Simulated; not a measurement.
# The gap of InAgTe2 (I-42d): a ladder of methods and an error budget, part 4 of 4

Wanted: the gap of InAgTe2 (I-42d) by functionals, hybrids and G0W0, carried to the basis limit, with what remains uncertain.

Density functionals, hybrids, G0W0, plane waves, PAW. Known limits of the many-body steps: not at the basis limit; screening runs away on this mesh; d shell near the gap, gap tends to lie low; no spin-orbit coupling; coarse k mesh.

So far. Step 13 (G0W0@HSE06, 4×4×4 mesh, 461 empty bands, screening to …): Against the run with 4×4×4 mesh, 461 empty bands, screening to 84 eV, PAW set soft_1 files on PBE, the gap moves by +0.51 eV, while the start moved by +0.86 eV. Step 14 (G0W0@PBE, 4×4×4 mesh, 461 empty bands, screening to 84 …): Against the run with 4×4×4 mesh, 461 empty bands, screening to 84 eV, PAW set soft_1 files, the gap moves by +0.07 eV.

In doubt: one-shot GW on d or f shells is unsure (steps 9, 10, 11, 12, 13, 14, 15, 16), so the values of those runs are not to be relied on; masses and optical values from hybrid runs of this build are listed as unsure (steps 13, 16), which bears on the screening that GW takes from such a start; the program warns that the response may not be converged on this k-mesh (step 8), which bears on dielectric and field responses.

### Step 15. G0W0@PBE, 4×4×4 mesh, 461 empty bands, screening to 84 eV, hard PAW files

Other atomic data (hard PAW) test the pseudisation: the cutoff goes from 420 to 710 eV and the valence electrons from 128 to 144, which opens shells that were frozen.

This step: G0W0 on PBE, plane waves, PAW.

Input file input.yaml:

```yaml
crystal:
  lattice:
    - [-3.2336, 3.2336, 6.31655]
    - [3.2336, -3.2336, 6.31655]
    - [3.2336, 3.2336, -6.31655]
  atoms:
    - { symbol: In, position: [0.5, 0.5, 0.0] }
    - { symbol: In, position: [0.25, 0.75, 0.5] }
    - { symbol: Ag, position: [0.0, 0.0, 0.0] }
    - { symbol: Ag, position: [0.75, 0.25, 0.5] }
    - { symbol: Te, position: [0.375, 0.3868, 0.5118] }
    - { symbol: Te, position: [0.6132, 0.125, 0.9882] }
    - { symbol: Te, position: [0.875, 0.8632, 0.4882] }
    - { symbol: Te, position: [0.1368, 0.625, 0.0118] }
kpoints:
  mp_grid: { grid: [4, 4, 4] }
hamiltonian:
  xc: pbe
  pseudopotentials: { kind: paw, source: dft }
scf:
  occupations: { method: fixed }
gw:
  n_empty_bands: 461
  ecut_chi: 84
  qp_bands: [v2, c2]
  qp_kpoints: band_edges
  screening: { model: contour_deformation }
```

Launch:

```console
> dft run input.yaml --threads 3 --pin off --max-ram 92160MiB --backend cuda --events-out ev --progress --plain --runs-dir out --devices 1 --max-vram 13GiB
```

Numbers of over 12 decimals in the logs are rounded to 6 here.

What it wrote:

```text
GPUs: using 1 of 1 available (devices: 1).
[...]
GPU FFT provider: cuFFT
GPU libraries: cuBLAS 13.8.2, cuFFT 12.4.0, cuSOLVER 12.3.4
Crystal: 8 atoms, lattice volume = 264.188 Å³
Basis set: ecut = 710 eV, 11347 PW (Γ)
Bands: 87, of which v1, the nominal top of the filled ones, is band 72 counted from 1 (71 counted from 0)
Symmetry: 8 space group operations
[...]
k-points: 13 of 64 (time reversal used)
[...]
1    74     10.9025    -9.3321    -3.5969   -13.1138  0.7349    11.0908    11.0872  root
[...]
12    71      7.6938   -18.8918     2.3193   -16.1606  0.7104     7.2352     7.2820  root
    12    72      7.6938   -18.8918     2.3193   -16.1606  0.7104     7.2352     7.2820  root
    12    73     10.5524   -10.2188    -3.3896   -13.7950  0.7350    10.7424    10.7389  root
    12    74     10.5524   -10.2188    -3.3896   -13.7950  0.7350    10.7424    10.7389  root
[key lines of the parts left out:]
SCF converged after 9 iterations
Free energy (F): -61077.079170 eV
Fermi energy:    8.617269 eV
```

Run time: 2.2 min. Hardware: 1 × NVIDIA H100 80GB HBM3 (shared by 6 runs) with 3 threads of AMD EPYC 7R13 (Zen 3), shared host; peak memory 3.4 GiB; 3.3 min of CPU time.

Numbers from this step:

```
bands summed                                 : 533
RPA ε∞ on this mesh (eigenvalues)            : 19.85, 19.85, 28.89
plane waves in the screening matrix          : 445
G0W0 gap on the mesh                         : 0.9500 eV
k of the valence top                         : 0, 0, 0
k of the conduction bottom                   : 0, 0, 0
starting gap on the mesh                     : 0.4197 eV
least direct G0W0 gap on the computed points : 0.9500 eV
```

Against the run with 4×4×4 mesh, 461 empty bands, screening to 84 eV, PAW set soft_1 files, the gap moves by +0.001 eV.

### Step 16. G0W0@PBE0, 4×4×4 mesh, 461 empty bands, screening to 84 eV, PAW set soft_1 files

This step: G0W0 on PBE0, plane waves, PAW; PAW set soft_1.

Changes to input.yaml since step 15:

```diff
@@ -17,4 +17,4 @@
 hamiltonian:
-  xc: pbe
-  pseudopotentials: { kind: paw, source: dft }
+  xc: pbe0
+  pseudopotentials: { kind: paw, paw: { folder: soft_1 } }
 scf:
```

What it wrote:

```text
GPUs: using 1 of 1 available (devices: 1).
[...]
GPU FFT provider: cuFFT
GPU libraries: cuBLAS 13.8.2, cuFFT 12.4.0, cuSOLVER 12.3.4
Crystal: 8 atoms, lattice volume = 264.188 Å³
Basis set: ecut = 420 eV, 5149 PW (Γ)
Bands: 77, of which v1, the nominal top of the filled ones, is band 64 counted from 1 (63 counted from 0)
Symmetry: 8 space group operations
[...]
k-points: 13 of 64 (time reversal used)
[...]
1    65      9.8974   -10.2678    -3.2926   -13.5430  0.8131     9.8800     9.8800  root
     1    66     10.5317    -8.5719    -3.3489   -11.8094  0.8151    10.4205    10.4203  root
[...]
12    63      5.7547   -18.1395     1.7944   -16.4797  0.7936     5.8891     5.8894  root
    12    64      5.7547   -18.1395     1.7944   -16.4797  0.7936     5.8891     5.8894  root
    12    65     10.1424    -9.3949    -3.2160   -12.5313  0.8147    10.0628    10.0627  root
    12    66     10.1424    -9.3949    -3.2160   -12.5313  0.8147    10.0628    10.0627  root
[key lines of the parts left out:]
Free energy (F): -54326.153443 eV
Fermi energy:    6.807456 eV
```

Run time: 3.3 min. Hardware: 1 × NVIDIA H100 80GB HBM3 (shared by 6 runs) with 3 threads; peak memory 3.4 GiB; 4.9 min of CPU time.

Numbers from this step:

| Property | Result |
| --- | --- |
| bands summed | 525 |
| RPA ε∞ on this mesh (eigenvalues) | 6.090, 6.090, 6.207 |
| plane waves in the screening matrix | 445 |
| G0W0 gap on the mesh | 1.642 eV |
| k of the valence top | 0, 0, 0 |
| k of the conduction bottom | 0, 0, 0 |
| starting gap on the mesh | 1.867 eV |
| least direct G0W0 gap on the computed points | 1.642 eV |

Against the run with 4×4×4 mesh, 461 empty bands, screening to 84 eV, PAW set soft_1 files on HSE06, the gap moves by +0.18 eV, while the start moved by +0.59 eV.

### Step 17. The ladder

Times are wall times on 1 × NVIDIA H100 80GB HBM3 (shared by 6 runs) with 3 threads of AMD EPYC 7R13 (Zen 3), shared host, good to a factor of about two. G0W0 rows are gaps on the mesh, lowered by the amount that the mesh misses the start's edges, a rough step that assumes the same correction there.

```csv
level,gap (eV),least direct gap (eV),time
PBE,0.42,0.42,15 s
LDA,0.20,0.20,11 s
PBE+SOC,0.22,0.22,18 s
HSE06,1.28,1.28,67 s
PBE0,1.87,1.87,61 s
DDH-PBE0,0.94,0.94,4.9 min
G0W0@PBE (163 empty bands),0.96,-,43 s
G0W0@PBE (461 empty bands),0.95,-,72 s
G0W0@PBE (993 empty bands),0.91,-,3.1 min
"G0W0@PBE (461 empty bands, 2×2×2)",0.85,-,13 s
G0W0@HSE06 (461 empty bands),1.46,-,3.1 min
"G0W0@PBE (461 empty bands, plasmon pole)",1.02,-,74 s
"G0W0@PBE (461 empty bands, hard PAW)",0.95,-,2.2 min
G0W0@PBE0 (461 empty bands),1.64,-,3.3 min
```

### Step 18. Adding up the best estimate

| term | eV | running total (eV) |
| --- | --- | --- |
| G0W0 on the mesh, top rung | 0.913 | 0.913 |
| to the limit, by a line in one over the bands through the two top rungs | −0.035 | 0.878 |
| spin-orbit change, from PBE | −0.195 | 0.683 |

Changes that are not added in, each against a run with equal bands and cutoff:

| change | eV |
| --- | --- |
| the coarser 2×2×2 mesh (change of the correction alone) | −0.08 |
| start HSE06 | +0.51 |
| plasmon pole in place of full frequency | +0.07 |
| hard PAW files | +0.001 |
| start PBE0 | +0.69 |

### Step 19. Outcome

| Quantity | Value |
| --- | --- |
| PBE gap | 0.42 eV, direct |
| HSE06 | 1.28 eV |
| PBE0 | 1.87 eV |
| DDH-PBE0 | 0.94 eV |
| G0W0, top rung on the mesh | 0.91 eV |
| best estimate, G0W0@PBE with spin-orbit change | 0.68 eV |
| GW settings of the top rung | 4×4×4 mesh, 993 empty bands, screening to 140 eV, PAW set soft_1 files |
| known limits | one-shot GW, static lattice; d shell near the gap, gap tends to lie low; coarse k mesh |

**Reading.** The best estimate for G0W0@PBE is 0.68 eV, direct on the mesh, against 0.22 eV at the start (both with spin-orbit coupling). The pair of rungs below gives a limit +0.06 eV away. Of the changes left open the largest, +0.69 eV, comes from starting at PBE0. Among the functionals DDH-PBE0 comes nearest: +0.06 eV from the estimate without its spin-orbit term (0.88 eV). That ranking leans on the start chosen for G0W0. The RPA ε∞ on the GW mesh averages 23.0 against 10.5 from perturbation theory, which takes a denser mesh of its own: the GW mesh overstates the screening, which tends to leave the correction low. All runs took 27 min, 56 % of it in G0W0. The 4×4×4 mesh is coarse for this cell (its supercell is 31 Å along the shortest edge). The RPA ε∞ on it, from the PBE start, is 19.94 and 29.12; such meshes misread the long-range screening, most where the gap is narrow. A d shell, filled or nearly so, lies near the gap. One-shot GW converges very slowly in bands there, not always from below, and on a semilocal start the gap tends to come out low; starts rich in exact exchange can overshoot instead.

[Paths, hosts, dates, memory and timing lines, banners, echoed tables and standing remarks are left out of the program output.]

[Logs are printed without paths, hosts, clocks, repeated set-up lines and the standing remarks that a program may print on its own settings, such as how far it seeks lower states.]

[Runs of the session that timed out or met a known fault of the program may be left out.]

[Cells called generated may have been cut or substituted from an entry of the Crystallography Open Database or the Materials Project.]

[Hosts, paths, dates, database ids (printed as entryN), source tags and the programs' standing remarks are cut or masked in the printed files.]
